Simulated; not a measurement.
**Angle-resolved view of the (100) face of hcp Sc (8-atom slab)**

Wanted: the bands by layer, the work function or ionisation potential, and valence spectra of the (100) face of hcp Sc (8-atom slab).

Method: DFT, PBE, plane-wave PAW, default files, scalar-relativistic.

**1. The starting structure**

The structure is hexagonal, space group P6_3/mmc (No. 194). Conventional cell: a = 3.309 Å, b = 3.309 Å, c = 5.273 Å, α = 90.00°, β = 90.00°, γ = 120.00°. Sc has 12 Sc at 3.26 to 3.31 Å nearest.

**2. The crystal that the slab is cut from**

The crystal itself, as given and without relaxation, is the reference for what the surface changes.

The input, input.yaml:

```yaml
crystal:
  lattice:
    - [3.309, 0.0, 0.0]
    - [-1.6545, 2.8656780611, 0.0]
    - [0.0, 0.0, 5.2733]
  atoms:
    - { symbol: Sc, position: [0.6666666667, 0.3333333333, 0.75] }
    - { symbol: Sc, position: [0.3333333333, 0.6666666667, 0.25] }
kpoints:
  mp_grid: { grid: [12, 12, 8] }
scf:
  occupations: { method: fermi_dirac, width: 0.05 }
  n_extra_bands: 12
hamiltonian:
  xc: pbe
  pseudopotentials: { kind: paw }
output:
  forces: true
  stress: true
  efg: { contact_densities: true }
  dos:
    projected: true
    de: 0.05
    e_range: [-30, 12]
    nscf_kmesh: { grid: [18, 18, 10] }
```

Command:

```sh
$ dft run input.yaml --threads 4 --pin off --max-ram 8192MiB --backend cpu --events-out ev --progress --plain --runs-dir out
```

Numbers of over 12 decimals in the logs are rounded to 6 here.

The program printed:

```text
scf.n_extra_bands = 12 over 11 filled bands (N_el = 22.0): the run solves 23 bands
Engine: dft, x86_64-unknown-linux-gnu
Pseudopotentials: kind: paw
Pseudopotential: Sc, paw, valence charge 11, recommended cutoff 420 eV (normal), Sc.paw
Functional definition: PBE
  parameter kappa = 0.804
  parameter beta = 0.066725
  exchange = pbe_x(kappa = kappa, mu = beta*pi^2/3)
  correlation = pbe_c(beta = beta)
Crystal: 2 atoms, lattice volume = 50.004 Å³
Basis set: ecut = 420 eV, 989 PW (Γ), exchange–correlation on 48×48×72 points (8 copies of the dense FFT grid, shifted against one another)
Bands: 23, of which v1, the nominal top of the filled ones, is band 11 counted from 1 (10 counted from 0)
Symmetry: 24 space group operations
Space group: P63/mmc (ITA 194), of the structure as read, at distance tolerance 3.7e-5 Å
k-points: 95 of 1152
Non-local potential: Sc, projectors of the file, l = 0: 3, l = 1: 2, l = 2: 3, l = 3: 1
PAW form: soft (Blöchl's): semilocal exchange-correlation on the pseudo side does not see the compensation charge
PAW one-centre angular grid: Sc, 590 points (default); XC on 64 Gauss nodes
Initial density: superposition of atomic densities (neutral atoms: chi_scale 0, normalization atom), corrected by the library's trained network
Initial wavefunctions: pseudopotential atomic-orbital guess
Functional: x = pbe(κ = 0.804, μ = 0.219515), c = pbe(β = 0.066725)
SCF iter   1: F=—  HF=-4271.630044 eV  |F-HF|=—  |Δ(HF+E_count)|=         —  Δρ=1.89e-3  dr2=1.70e-3  ethr=1.77e-3  ⟨swp⟩=4.7  Hψ=8509  notcnv=0  defer=42
preconditioner: auto → none  [metal: Δε(μ)=0.001 eV  Ē_g=5.398 eV  σ=0.050 eV  W_gap=0.01  n_scr=8 (ndim 8)  ℏωp=12.9 eV  f_vac=0.000  D(μ)=4.26/eV (n_scr^D=42)  sad-step TF]
SCF iter   2: F=—  HF=-4271.629338 eV  |F-HF|=—  |Δ(HF+E_count)|=   7.06e-4  Δρ=1.22e-3  dr2=8.35e-4  ethr=7.71e-6  ⟨swp⟩=1.0  Hψ=2945  notcnv=0  defer=147
SCF iter   3: F=—  HF=-4271.629332 eV  |F-HF|=—  |Δ(HF+E_count)|=   6.12e-6  Δρ=8.62e-5  dr2=3.24e-6  ethr=3.80e-6  ⟨swp⟩=2.0  Hψ=2203  notcnv=0  defer=147
SCF iter   4: F=—  HF=-4271.629302 eV  |F-HF|=—  |Δ(HF+E_count)|=   2.93e-5  Δρ=2.09e-5  dr2=7.58e-8  ethr=1.47e-8  ⟨swp⟩=2.3  Hψ=2582  notcnv=0  defer=147
iter 5 did not close the SCF: its close was put off for the readings that it lacked (scf_convergence_deferred on its scf_iter line)
SCF iter   5: F=-4271.629302 eV  HF=-4271.629302 eV  |F-HF|=8.48e-10  |Δ(HF+E_count)|=   5.29e-8  Δρ=2.05e-6  dr2=1.17e-9  ethr=3.44e-10  ⟨swp⟩=2.7  Hψ=2949  notcnv=0  defer=147
SCF iter   6: F=-4271.629302 eV  HF=-4271.629302 eV  |F-HF|=7.28e-12  |Δ(HF+E_count)|=  9.21e-10  Δρ=2.22e-7  dr2=1.19e-11  ethr=5.31e-12  ⟨swp⟩=4.5  Hψ=7263  notcnv=0
SCF 1 converged in 6 iterations: F = -4271.629302 eV  dr2 = 1.19e-11
  greatest PAW one-centre occupation: 0.998 electrons in one spin orbital (limit 2), on the Sc atom at site 1 (counted from 0), in its partial waves of l = 0
NSCF: frozen V_eff on 222 k-points
SCF converged after 6 iterations
Free energy (F): -4271.629302 eV
Harris-Foulkes:  -4271.629302 eV  (|F-HF|=7.28e-12)
Internal energy: -4271.594179 eV  (E = F + TS)
E sigma→0 (E₀):  -4271.611741 eV
Entropy (-TS):   -0.035123 eV (-17.562 meV/atom)
Fermi energy:    9.097741 eV
--- Per-component energies (eV) ---
  E_band       = -341.624454
  E_kinetic    = 520.051159
  E_local      = -1698.000105  (includes V_loc(G=0)·N_el)
  E_nonlocal   = 166.270100
  E_hartree    = 579.600987
  E_xc         = -207.880077
  E_vxc        = -257.243406  (∫ρ·V_xc dr)
  E_paw        = -1910.848567  (= ΣΔE_a)
  E_vpaw       = -231.904265  (= ΣTr[D̂ρ^β])
  E_aug_tail   = 0.000021  (compensation charges beyond the density's cutoff)
  E_ewald      = -1720.787699
  E_smearing   = -0.035123  (= −TS)
  E_closure    = 0.000000  (closes the sum)
  Σ components = -4271.629302   (vs F -4271.629302, Δ=0.00e0)
--- Forces (eV/Å), atoms counted from 1 ---
  atom   1  Sc    -0.00000000     0.00000000     0.00000000
  atom   2  Sc    -0.00000000    -0.00000000     0.00000000
  max |Σ_I F_I| component: 2.78e-17 eV/Å
--- Stress (GPa, compression-positive) ---
       -0.141295       0.000000       0.000000
        0.000000      -0.141295       0.000000
        0.000000       0.000000      -1.853440
  P = ⅓ Tr σ = -0.7120 GPa (-7.120 kbar)
--- PAW observables at the nuclei: V_zz in 10²¹ V/m², potentials from the cell's mean, atoms counted from 1 ---
  atom   1  Sc V_zz =    +0.903581   η = 0.0000   by run symmetry: allowed
            electrostatic potential = -2368.150385 V   contact ρ = 48562.589691 e/Å³
  atom   2  Sc V_zz =    +0.903581   η = 0.0000   by run symmetry: allowed
            electrostatic potential = -2368.150385 V   contact ρ = 48562.589691 e/Å³
--- Band table (eV; the first three rows and the last of 95) ---
  k-point 0: bands = [... 7 lower, -18.7667, 3.9973, 7.4416, 9.5112, 10.6910, 10.6910, 10.8030, 11.0982, ... 8 higher]
  k-point 1: bands = [... 7 lower, -18.7822, 4.0984, 7.2759, 9.4999, 10.6487, 10.6487, 10.7364, 11.0422, ... 8 higher]
  k-point 2: bands = [... 7 lower, -18.7906, 4.3950, 6.8080, 9.5458, 10.5497, 10.5870, 10.5870, 10.9067, ... 8 higher]
  k-point 94: bands = [... 7 lower, -18.8363, 8.7126, 8.7126, 8.9774, 8.9774, 9.3494, 9.3494, 11.4192, ... 8 higher]
```

It took 2.8 s on 4 threads of AMD EPYC 7B13 (Zen 3), shared host; peak memory 0.49 GiB.

In the SCF lines HF is the Harris–Foulkes energy and dr2 the Hartree energy of the density residual, in eV; the loop may stop once dr2 is under the threshold and the program's other checks hold. Hψ counts applications of the Hamiltonian.

Numbers from this step:

```yaml
free_energy: -4271.6293 eV
energy_at_zero_smearing: -4271.6117 eV
smearing_term_ts: 0.03512 eV
fermi_energy: 9.098 eV
symmetry_operations: 24
pressure: -0.7120 GPa
zero_of_energy: Fermi level
share_of_occupied_states_in_no_projected_shell: 0.0152 of the occupied states in the window
dos_at_the_fermi_level: 4.652 states/eV/cell
```

The spectra weight each projected shell by its atomic cross section (Dirac–Hartree–Slater) and angular factor, for unpolarised light with the analyser at 90° from the beam. Broadening, on top of any smearing of the DOS itself: a Gaussian of 0.15 eV and a Lorentzian of 0.05 eV plus 0 times the binding energy (full widths), Fermi edge at 300 K. Curves are cut 10 eV under the photon energy, above any shell that the free atom's threshold puts out of reach, or at the lower edge of the window: 11.2 eV at 21.2 eV, 29.8 eV at 100 eV, 29.8 eV at 1486.7 eV, 29.8 eV at 2984.3 eV and 29.8 eV at 8047.8 eV. Dipole terms alone, which is rough above 3 keV; no background, satellites or final-state effects.

How the area divides among the shells (%):

```csv
shell,21.2 eV,100 eV,1486.7 eV,2984.3 eV,8047.8 eV
Sc 4s,1.9,1.2,2.4,4.3,10.4
Sc 3p,0.0,65.4,96.5,95.2,89.3
Sc 3d,98.0,33.3,1.1,0.5,0.2
```

At the Fermi level the DOS is 4.65 states/eV a cell.

**3. Relaxation**

System of this step: Sc. The cell holds 8 atoms: 8 Sc. Its edges and angles: a = 3.309 Å, b = 5.273 Å, c = 23.552 Å, α = 90.0°, β = 90.0°, γ = 90.0°. It derives from Sc. How the cell was made: stoichiometric; both faces alike. Regions: L1, 1 atom (1 Sc); L2, 1 atom (1 Sc); L3, 1 atom (1 Sc); mid, 2 atoms (2 Sc); rest, 3 atoms (3 Sc). Vacuum lies along c.

The cut or typed positions aren't at rest, and spectra shift with geometry, so the relaxation comes first. 3 atoms are held to stand for the bulk.

The input, input.yaml:

```yaml
crystal:
  lattice:
    - [3.309, 0.0, 0.0]
    - [0.0, 5.2733, 0.0]
    - [0.0, 0.0, 23.5522602037]
  atoms:
    - { symbol: Sc, position: [0.25, 0.25, 0.70278861] }
    - { symbol: Sc, position: [0.75, 0.75, 0.662230888] }
    - { symbol: Sc, position: [0.75, 0.25, 0.581115444] }
    - { symbol: Sc, position: [0.25, 0.75, 0.540557722] }
    - { symbol: Sc, position: [0.25, 0.25, 0.459442278] }
    - { symbol: Sc, position: [0.75, 0.75, 0.418884556] }
    - { symbol: Sc, position: [0.75, 0.25, 0.337769112] }
    - { symbol: Sc, position: [0.25, 0.75, 0.29721139] }
kpoints:
  mp_grid: { grid: [10, 6, 1] }
scf:
  occupations: { method: fermi_dirac, width: 0.05 }
  n_extra_bands: 8
hamiltonian:
  xc: pbe
  pseudopotentials: { kind: paw }
output:
  forces: true
  write_potential: true
  volumetric_format: []
relax:
  f_tol: 0.03
  max_steps: 45
  constraints: [{ sites: [3, 4, 5] }]
```

The program printed:

```text
Warning: crystal.symmetry: narrowed to the stabiliser of the relax constraints — unitary ops 8 → 4; lowered at sites 2, 5 (the operations that carried what is held of a site onto what its image site leaves free; the constrained walk keeps no symmetry that its constraints do not admit)
[...]
Crystal: 8 atoms, lattice volume = 410.972 Å³
Basis set: ecut = 420 eV, 8089 PW (Γ), exchange–correlation on 48×72×320 points (8 copies of the dense FFT grid, shifted against one another)
Bands: 52, of which v1, the nominal top of the filled ones, is band 44 counted from 1 (43 counted from 0)
Symmetry: 4 space group operations
k-points: 24 of 60
[...]
SCF iter   1: F=—  HF=-17083.811652 eV  |F-HF|=—  |Δ(HF+E_count)|=         —  Δρ=3.50e-3  dr2=8.04e-2  ethr=1.77e-3  ⟨swp⟩=10.6  Hψ=6226  notcnv=0
[...]
SCF iter   6: F=-17083.808706 eV  HF=-17083.808707 eV  |F-HF|=2.52e-7  |Δ(HF+E_count)|=   9.48e-6  Δρ=2.22e-5  dr2=2.14e-6  ethr=2.56e-8  ⟨swp⟩=14.2  Hψ=12204  notcnv=0
SCF 1 converged in 6 iterations: F = -17083.808706 eV  dr2 = 2.14e-6
[...]
relax step   1: F+E_penalty+E_count = -17083.80870630 eV  Δ(F+E_penalty+E_count) = +0.000e0 eV  max|allowed force component| = 4.590e-1 eV/Å  Δτ_max = 0.0000 Å  (6 SCF iters, dr2 threshold 2.25e-5 eV, accepted)
[...]
SCF iter   1: F=—  HF=-17084.091516 eV  |F-HF|=—  |Δ(HF+E_count)|=         —  Δρ=8.70e-3  dr2=3.82e0  ethr=3.10e-3  ⟨swp⟩=6.2  Hψ=3058  notcnv=0
[...]
SCF iter   7: F=-17083.898275 eV  HF=-17083.898278 eV  |F-HF|=3.20e-6  |Δ(HF+E_count)|=   7.79e-6  Δρ=2.17e-5  dr2=5.96e-6  ethr=1.50e-8  ⟨swp⟩=14.5  Hψ=11923  notcnv=0
SCF 2 converged in 7 iterations: F = -17083.898275 eV  dr2 = 5.96e-6
relax step   2: F+E_penalty+E_count = -17083.89827529 eV  Δ(F+E_penalty+E_count) = -8.957e-2 eV  max|allowed force component| = 8.931e-2 eV/Å  Δτ_max = 0.1789 Å  (7 SCF iters, dr2 threshold 1.32e-5 eV, accepted)
SCF iter   1: F=—  HF=-17083.913265 eV  |F-HF|=—  |Δ(HF+E_count)|=         —  Δρ=2.24e-3  dr2=2.84e-1  ethr=2.20e-3  ⟨swp⟩=2.9  Hψ=2115  notcnv=0
[...]
SCF iter   8: F=-17083.903110 eV  HF=-17083.903110 eV  |F-HF|=2.88e-8  |Δ(HF+E_count)|=   4.39e-9  Δρ=1.68e-6  dr2=3.54e-8  ethr=1.14e-10  ⟨swp⟩=9.9  Hψ=9887  notcnv=0
SCF 3 converged in 8 iterations: F = -17083.903110 eV  dr2 = 3.54e-8
relax step   3: F+E_penalty+E_count = -17083.90310964 eV  Δ(F+E_penalty+E_count) = -4.834e-3 eV  max|allowed force component| = 1.132e-2 eV/Å  Δτ_max = 0.0437 Å  (8 SCF iters, accepted)
NSCF: frozen V_eff on 24 k-points
the band table was solved once a step of the walk had ended and its energy, with any forces and stress, was formed, with the checks that follow a solve (6322 applications of the Hamiltonian). They found nothing against the state; the energy, forces and stress were not computed again (output.eigenvalues in the input reference)
WARN: The output density's exchange-correlation potential varies sharply where the density is thin. Do not read a vacuum level from v_tot or v_xc, or from such a field of the output density. On a cell that repeats whose density bears no net charge and no dipole along the vacuum's axis use v_es (v_loc + v_h of the components); under efield.dipole_correction with no amplitude use v_es + v_field, which holds any externa [...]
SCF converged after 8 iterations
Free energy (F): -17083.903110 eV
[...]
Internal energy: -17083.764775 eV  (E = F + TS)
E sigma→0 (E₀):  -17083.833943 eV
Entropy (-TS):   -0.138334 eV (-17.292 meV/atom)
Fermi energy:    2.735894 eV
[...]
--- Forces (eV/Å), atoms counted from 1 ---
  atom   1  Sc     0.00000000     0.00000000    -0.00778398
  atom   2  Sc     0.00000000     0.00000000    -0.01017684
  atom   3  Sc     0.00000000     0.00000000     0.00423199
  atom   4  Sc     0.00000000     0.00000000     0.08537754
  atom   5  Sc     0.00000000     0.00000000     0.07878530
  atom   6  Sc     0.00000000     0.00000000    -0.16766468
  atom   7  Sc     0.00000000     0.00000000     0.01131686
  atom   8  Sc     0.00000000     0.00000000     0.00593017
  max |Σ_I F_I| component: 1.64e-5 eV/Å
--- Band table (eV; the first three rows and the last of 24) ---
  k-point 0: bands = [... 40 lower, 2.1480, 2.3733, 2.5706, 2.7064, 2.8199, 3.1666, 3.4557, 3.7026, ... 4 higher]
  k-point 1: bands = [... 40 lower, 2.3119, 2.3856, 2.5836, 2.7524, 2.8568, 3.3043, 3.5125, 3.6340, ... 4 higher]
  k-point 2: bands = [... 40 lower, 2.4979, 2.5040, 2.7111, 2.8716, 3.0256, 3.3877, 3.4337, 3.5104, ... 4 higher]
  k-point 23: bands = [... 40 lower, 2.6896, 2.6962, 2.8030, 2.8139, 2.8221, 2.8283, 3.2513, 3.2672, ... 4 higher]
--- Relaxed structure (3 steps of the walk, 3 accepted, 0 SCFs on fresh bases) ---
  F+E_penalty+E_count = -17083.90310964 eV   max|allowed force component| = 1.132e-2 eV/Å
  atoms:
    - { symbol: Sc, position: [0.25, 0.250000, 0.698709] }
    - { symbol: Sc, position: [0.750000, 0.75, 0.657034] }
    - { symbol: Sc, position: [0.750000, 0.250000, 0.583439] }
    - { symbol: Sc, position: [0.25, 0.75, 0.540558] }
    - { symbol: Sc, position: [0.25, 0.250000, 0.459442] }
    - { symbol: Sc, position: [0.750000, 0.75, 0.418885] }
    - { symbol: Sc, position: [0.750000, 0.250000, 0.343835] }
    - { symbol: Sc, position: [0.25, 0.75, 0.303295] }
```

Wall time 30 s (4 threads); peak memory 1.1 GiB.

The steps of the relaxation:

```csv
step,energy less that of the first step (eV),largest force component (eV/Å)
1,0.0000,0.4590
2,-0.0896,0.0893
3,-0.0944,0.0113
```

The atoms that moved most (Å):

```csv
atom,dx,dy,dz,length
Sc8,0.000,0.000,0.143,0.143
Sc7,0.000,0.000,0.143,0.143
Sc2,0.000,0.000,-0.122,0.122
Sc1,0.000,0.000,-0.096,0.096
Sc3,0.000,0.000,0.055,0.055
```

This step gave:

| Item | Value |
| --- | --- |
| free energy | -17083.9031 eV |
| energy at zero smearing | -17083.8339 eV |
| smearing term TS | 0.1383 eV |
| Fermi energy | 2.736 eV |
| symmetry operations | 4 |
| work function, upper face | 3.520 eV |
| work function, lower face | 3.520 eV |

The relaxation ends 12 meV an atom lower, with a largest force component of 0.011 eV/Å on the free atoms.

**4. Layer-resolved bands, DOS and potential**

This is the main run. States are solved along the surface zone's path and weighed by where they lie along the normal, since photoemission sees the top layers.

The input, input.yaml:

```yaml
crystal:
  lattice:
    - [3.309, 0.0, 0.0]
    - [0.0, 5.2733, 0.0]
    - [0.0, 0.0, 23.5522602037]
  atoms:
    - { symbol: Sc, position: [0.25, 0.25, 0.6987093222] }
    - { symbol: Sc, position: [0.75, 0.75, 0.6570338679] }
    - { symbol: Sc, position: [0.75, 0.25, 0.5834394291] }
    - { symbol: Sc, position: [0.25, 0.75, 0.540557722] }
    - { symbol: Sc, position: [0.25, 0.25, 0.459442278] }
    - { symbol: Sc, position: [0.75, 0.75, 0.418884556] }
    - { symbol: Sc, position: [0.75, 0.25, 0.3438349894] }
    - { symbol: Sc, position: [0.25, 0.75, 0.3032953721] }
kpoints:
  mp_grid: { grid: [12, 8, 1] }
scf:
  occupations: { method: fermi_dirac, width: 0.05 }
  n_extra_bands: 13
hamiltonian:
  xc: pbe
  pseudopotentials: { kind: paw }
output:
  forces: true
  write_potential: true
  volumetric_format: []
  efg: { contact_densities: true }
  dos:
    projected: true
    de: 0.05
    e_range: [-30, 12]
    method: { smearing: { sigma: 0.15, scheme: gaussian } }
  eigenstates:
    kpoints:
      - [0.5, 0.0, 0.0]
      - [0.46428571, 0.0, 0.0]
      - [0.42857143, 0.0, 0.0]
      - [0.39285714, 0.0, 0.0]
      - [0.35714286, 0.0, 0.0]
      - [0.32142857, 0.0, 0.0]
      # [... 40 more points ...]
      - [0.5, 0.1, 0.0]
      - [0.5, 0.05, 0.0]
    e_range: [-8.0, 4.0]
    unfold:
      supercell_matrix: [[1, 0, 0], [0, 1, 0], [0, 0, 1]]
      layers:
        axis: 3
        edges: [0.13346, 0.38136, 0.422529, 0.579476, 0.620236, 0.868544]
```

The program printed:

```text
[...]
Crystal: 8 atoms, lattice volume = 410.972 Å³
Basis set: ecut = 420 eV, 8089 PW (Γ), exchange–correlation on 48×72×320 points (8 copies of the dense FFT grid, shifted against one another)
Bands: 57, of which v1, the nominal top of the filled ones, is band 44 counted from 1 (43 counted from 0)
Symmetry: 4 space group operations
[...]
k-points: 35 of 96
[...]
SCF iter   1: F=—  HF=-17083.901737 eV  |F-HF|=—  |Δ(HF+E_count)|=         —  Δρ=3.58e-3  dr2=8.47e-2  ethr=1.77e-3  ⟨swp⟩=10.2  Hψ=9862  notcnv=0
[...]
SCF iter   8: F=-17083.898869 eV  HF=-17083.898869 eV  |F-HF|=3.91e-8  |Δ(HF+E_count)|=   2.74e-7  Δρ=4.19e-6  dr2=8.11e-8  ethr=1.14e-10  ⟨swp⟩=14.8  Hψ=14278  notcnv=0
the search or the solves at the SCF's close seem to have found levels that the self-consistency loop had missed (the run counts 1). By its estimate they hold under 1e-12 electrons; where the run keeps them, the occupations were computed again with them
SCF 1 converged in 8 iterations: F = -17083.898869 eV  dr2 = 8.11e-8
[...]
SCF converged after 8 iterations
Free energy (F): -17083.898869 eV
[...]
Internal energy: -17083.755434 eV  (E = F + TS)
E sigma→0 (E₀):  -17083.827152 eV
Entropy (-TS):   -0.143435 eV (-17.929 meV/atom)
Fermi energy:    2.733655 eV
[...]
--- Forces (eV/Å), atoms counted from 1 ---
  atom   1  Sc     0.00000000     0.00000000    -0.00750803
  atom   2  Sc     0.00000000     0.00000000    -0.01429098
  atom   3  Sc     0.00000000     0.00000000     0.00372914
  atom   4  Sc     0.00000000     0.00000000     0.08847084
  atom   5  Sc     0.00000000     0.00000000     0.07527010
  atom   6  Sc     0.00000000     0.00000000    -0.16680764
  atom   7  Sc     0.00000000     0.00000000     0.01587684
  atom   8  Sc     0.00000000     0.00000000     0.00526630
  max |Σ_I F_I| component: 6.56e-6 eV/Å
[...]
atom   1  Sc V_zz =    -3.111867   η = 0.6090   by run symmetry: allowed
            electrostatic potential = -2361.018226 V   contact ρ = 48563.744565 e/Å³
  atom   2  Sc V_zz =    -0.683487   η = 0.9593   by run symmetry: allowed
            electrostatic potential = -2361.480901 V   contact ρ = 48563.304461 e/Å³
  atom   3  Sc V_zz =    -0.308749   η = 0.8071   by run symmetry: allowed
            electrostatic potential = -2361.749039 V   contact ρ = 48562.658522 e/Å³
  atom   4  Sc V_zz =    -1.434811   η = 0.5352   by run symmetry: allowed
            electrostatic potential = -2361.670424 V   contact ρ = 48562.633887 e/Å³
  atom   5  Sc V_zz =    -1.453059   η = 0.4194   by run symmetry: allowed
            electrostatic potential = -2361.677352 V   contact ρ = 48562.599207 e/Å³
  atom   6  Sc V_zz =    +0.438389   η = 0.7661   by run symmetry: allowed
            electrostatic potential = -2361.777542 V   contact ρ = 48562.753739 e/Å³
  atom   7  Sc V_zz =    +0.621696   η = 0.9882   by run symmetry: allowed
            electrostatic potential = -2361.490221 V   contact ρ = 48563.352806 e/Å³
  atom   8  Sc V_zz =    -3.069366   η = 0.6031   by run symmetry: allowed
            electrostatic potential = -2361.018207 V   contact ρ = 48563.767939 e/Å³
--- Band table (eV; the first three rows and the last of 35) ---
  k-point 0: bands = [... 40 lower, 2.1454, 2.3718, 2.5693, 2.7056, 2.8170, 3.1655, 3.4546, 3.7015, ... 9 higher]
  k-point 1: bands = [... 40 lower, 2.2595, 2.3713, 2.5732, 2.7356, 2.8302, 3.2514, 3.4886, 3.6853, ... 9 higher]
  k-point 2: bands = [... 40 lower, 2.4128, 2.4366, 2.6256, 2.7950, 2.9314, 3.3936, 3.4974, 3.5326, ... 9 higher]
  k-point 34: bands = [... 40 lower, 2.6886, 2.6949, 2.8017, 2.8120, 2.8185, 2.8247, 3.2491, 3.2664, ... 9 higher]
```

Elapsed: 43 s, on 4 threads; peak memory 1.6 GiB; 2.8 min of CPU time.

Numbers from this step:

* free energy: -17083.8989 eV
* energy at zero smearing: -17083.8272 eV
* smearing term TS: 0.1434 eV
* Fermi energy: 2.734 eV
* share of occupied states in no projected shell: 0.0151 of the occupied states in the window
* DOS at the Fermi level: 17.43 states/eV/cell
* work function, upper face: 3.523 eV
* work function, lower face: 3.523 eV

(Continued in part 2 of 3.)

[Logs are printed without paths, hosts, clocks, repeated set-up lines and the standing remarks that a program may print on its own settings, such as how far it seeks lower states.]

[Hosts, paths, dates, database ids (printed as entryN), source tags and the programs' standing remarks are cut or masked in the printed files.]

[Maps of the electrostatic potential energy from the program leave out the sawtooth potential of an applied field or a dipole correction, so their vacuum need not be flat; work functions include it.]
